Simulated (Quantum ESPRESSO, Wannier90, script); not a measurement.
# TiBr2: do exchange couplings predict the energies of magnetic orders?, part 2 of 2

How well do couplings taken about one state of TiBr2 predict the energy of another order?

Quantum ESPRESSO, Wannier90 and TB2J; PBE with U = 3 eV on Ti, plane waves, collinear spins.

So far. Step 2 (Collinear state): The run ends ferromagnetic, in the typed pattern. Step 7 (Couplings by TB2J, mesh 7×7×5): A run on the coarser mesh 5×5×3 gave -6.04 meV for the first shell, close to this value; farther shells can move more.

The database entry behind the starting cell has ideal inner coordinates that were not refined, so it need not match the best structure at ambient conditions.

## 8. Order with parallel moments +

Level of this step: PBE+U plane-wave DFT, collinear spins, PseudoDojo norm-conserving scalar-relativistic potentials (Quantum ESPRESSO).

Each order is converged on its own, with no rigid moments, to test what the couplings predict.

The input, order.in:

```
&control
  calculation = 'scf', prefix = 'w', outdir = './tmp', pseudo_dir = './pseudo'
/
&system
  ibrav = 0, nat = 3, ntyp = 2
  ecutwfc = 85
  occupations = 'smearing', smearing = 'fd', degauss = 0.003675
  nspin = 2
  starting_magnetization(1) = 0.125
/
&electrons
  conv_thr = 1e-07, mixing_beta = 0.25, mixing_mode = 'local-TF', electron_maxstep = 100
/
CELL_PARAMETERS angstrom
 3.62900000 0.00000000 0.00000000
 -1.81450000 3.14280619 0.00000000
 0.00000000 0.00000000 6.49200000
ATOMIC_SPECIES
 Ti 1.0 Ti.upf
 Br 1.0 Br.upf
ATOMIC_POSITIONS crystal
 Ti 0.00000000 0.00000000 0.00000000
 Br 0.33333333 0.66666667 0.25000000
 Br 0.66666667 0.33333333 0.75000000
K_POINTS automatic
 10 10 5 0 0 0
HUBBARD ortho-atomic
 U Ti-3d 3.0
```

Launch:

```
$ OMP_NUM_THREADS=1 mpirun -n 4 pw.x -nk 4 -in order.in > order.out
```

Log:

```text
[excerpt: banner, timings and solver notes left out]
[banner, memory and clock lines left out]
     bravais-lattice index     =            0
     lattice parameter (alat)  =       6.8578  a.u.
     unit-cell volume          =     499.6659 (a.u.)^3
     number of atoms/cell      =            3
     number of atomic types    =            2
     number of electrons       =        26.00
[...]
ewald contribution        =    -106.43130222 Ry
     Hubbard energy            =       0.08156460 Ry
     total magnetization       =     2.00 Bohr mag/cell
     absolute magnetization    =     2.07 Bohr mag/cell
     convergence has been achieved in  14 iterations
     XML data file, charge density, pseudopotentials, collected wavefunctions
                                        0.00s GPU  (    1528 calls)
     Hubbard U routines
     Hubbard U routines
[key lines of the parts left out:]
!    total energy              =    -181.76721935 Ry
the Fermi energy is     7.8728 ev
```

Elapsed: 62 s, on 4 MPI ranks of Intel Xeon Platinum 8488C (Sapphire Rapids), shared host; 4.1 min of CPU time.

The typed signs were kept, and the largest moment is 1.59 μB.

## 9. Order antiferro q=(0,0,1/2) +−

The next order is run with the same settings on a mesh of roughly like spacing.

The input, order.in:

```
&control
  calculation = 'scf', prefix = 'w', outdir = './tmp', pseudo_dir = './pseudo'
/
&system
  ibrav = 0, nat = 6, ntyp = 3
  ecutwfc = 85
  occupations = 'smearing', smearing = 'fd', degauss = 0.003675
  nspin = 2
  starting_magnetization(1) = 0.125
  starting_magnetization(2) = -0.125
/
&electrons
  conv_thr = 1e-07, mixing_beta = 0.25, mixing_mode = 'local-TF', electron_maxstep = 100
/
CELL_PARAMETERS angstrom
 3.62900000 0.00000000 0.00000000
 -1.81450000 3.14280619 0.00000000
 0.00000000 0.00000000 12.98400000
ATOMIC_SPECIES
 Ti1 1.0 Ti.upf
 Ti2 1.0 Ti.upf
 Br 1.0 Br.upf
ATOMIC_POSITIONS crystal
 Ti1 0.00000000 0.00000000 0.00000000
 Ti2 0.00000000 0.00000000 0.50000000
 Br 0.33333333 0.66666667 0.12500000
 Br 0.33333333 0.66666667 0.62500000
 Br 0.66666667 0.33333333 0.37500000
 Br 0.66666667 0.33333333 0.87500000
K_POINTS automatic
 10 10 3 0 0 0
HUBBARD ortho-atomic
 U Ti1-3d 3.0
 U Ti2-3d 3.0
```

Log:

```text
[excerpt: banner, timings and solver notes left out]
[banner, memory and clock lines left out]
     bravais-lattice index     =            0
     lattice parameter (alat)  =       6.8578  a.u.
     unit-cell volume          =     999.3317 (a.u.)^3
     number of atoms/cell      =            6
     number of atomic types    =            3
     number of electrons       =        52.00
[...]
ewald contribution        =    -212.86260444 Ry
     Hubbard energy            =       0.16309682 Ry
     total magnetization       =    -0.00 Bohr mag/cell
     absolute magnetization    =     4.13 Bohr mag/cell
     convergence has been achieved in  15 iterations
     XML data file, charge density, pseudopotentials, collected wavefunctions
                                        0.00s GPU  (    1572 calls)
     Hubbard U routines
     Hubbard U routines
[key lines of the parts left out:]
!    total energy              =    -363.53440949 Ry
the Fermi energy is     7.9093 ev
```

It took 3.2 min on 4 MPI ranks.

The typed signs were kept, and the largest moment is 1.59 μB.

## 10. Order antiferro q=(0,1/2,0) +−

The next order is run with the same settings on a mesh of roughly like spacing.

This run holds the same structure in another cell (b 3.629 → 7.258 Å, c 12.984 → 6.492 Å).

order.in, as its differences from that of step 9:

```diff
@@ -16,4 +16,4 @@
  3.62900000 0.00000000 0.00000000
- -1.81450000 3.14280619 0.00000000
- 0.00000000 0.00000000 12.98400000
+ -3.62900000 6.28561238 0.00000000
+ 0.00000000 0.00000000 6.49200000
 ATOMIC_SPECIES
@@ -24,9 +24,9 @@
  Ti1 0.00000000 0.00000000 0.00000000
- Ti2 0.00000000 0.00000000 0.50000000
- Br 0.33333333 0.66666667 0.12500000
- Br 0.33333333 0.66666667 0.62500000
- Br 0.66666667 0.33333333 0.37500000
- Br 0.66666667 0.33333333 0.87500000
+ Ti2 0.00000000 0.50000000 0.00000000
+ Br 0.33333333 0.33333333 0.25000000
+ Br 0.33333333 0.83333333 0.25000000
+ Br 0.66666667 0.16666667 0.75000000
+ Br 0.66666667 0.66666667 0.75000000
 K_POINTS automatic
- 10 10 3 0 0 0
+ 10 5 5 0 0 0
 HUBBARD ortho-atomic
```

Log:

```text
[excerpt: banner, timings and solver notes left out]
[banner, memory and clock lines left out]
     bravais-lattice index     =            0
     lattice parameter (alat)  =       6.8578  a.u.
     unit-cell volume          =     999.3317 (a.u.)^3
     number of atoms/cell      =            6
     number of atomic types    =            3
     number of electrons       =        52.00
[...]
ewald contribution        =    -212.86260444 Ry
     Hubbard energy            =       0.16906223 Ry
     total magnetization       =    -0.00 Bohr mag/cell
     absolute magnetization    =     3.99 Bohr mag/cell
     convergence has been achieved in  27 iterations
     XML data file, charge density, pseudopotentials, collected wavefunctions
                                        0.00s GPU  (    7549 calls)
     Hubbard U routines
     Hubbard U routines
[key lines of the parts left out:]
!    total energy              =    -363.54250817 Ry
the Fermi energy is     7.6742 ev
```

It took 12 min on 4 MPI ranks.

The typed signs were kept, and the largest moment is 1.55 μB.

## 11. The test

With E = −Σ J e·e over ordered pairs, the couplings give each order's energy by summing J times the product of the signs. Wavevectors q are fractions of the reciprocal vectors of the primitive cell. Both columns are counted from the first order, in meV a magnetic atom.

| order | largest moment (μB) | self-consistent | from the couplings |
| --- | --- | --- | --- |
| ferro + | 1.59 | 0.0 | 0.0 |
| antiferro q=(0,0,1/2) +− | 1.59 | 0.2 | 0.6 |
| antiferro q=(0,1/2,0) +− | 1.55 | -54.9 | -43.7 |

## 12. What came out

| Quantity | Value |
| --- | --- |
| energy of antiferro q=(0,0,1/2) +− above the first order | 0.2 meV self-consistent, 0.6 meV from the couplings |
| energy of antiferro q=(0,1/2,0) +− above the first order | -54.9 meV self-consistent, -43.7 meV from the couplings |

**Reading.** For antiferro q=(0,0,1/2) +− the couplings predict 0.6 meV and the self-consistent runs give 0.2 meV; the difference is too small for these meshes to test. For antiferro q=(0,1/2,0) +− the couplings predict -43.7 meV and the self-consistent runs give -54.9 meV, a ratio of 0.80. Of the orders run, antiferro q=(0,1/2,0) +− lies lowest. Bonds that symmetry makes equal differ by up to 26 % of the largest coupling, so the Wannier model or TB2J's handling of it breaks the symmetry, and the couplings are unreliable; the predicted energies can change with the choice among symmetry-equal directions of an order. The couplings reach to 7.4 Å, describe small rotations about one state, and rest on the on-site splitting alone; TB2J also has known faults with misplaced Wannier centres. Other orders than these were not tried.

[Logs and program files are shortened in this print: banners, set-up blocks, solver, clock and traceback lines can be left out without a mark of their own.]

[Logs are printed without paths, hosts, clocks, repeated set-up lines and the standing remarks that a program may print on its own settings, such as how far it seeks lower states.]

[Hosts, paths, dates, database ids (printed as entryN), source tags and the programs' standing remarks are cut or masked in the printed files.]

[Where a cell is said to come from a database of computed structures, the database is the Materials Project.]

[Lattice constants of own cells that a recipe calls measured were typed without a cited source.]

[This study's Quantum ESPRESSO runs used version 7.5.]
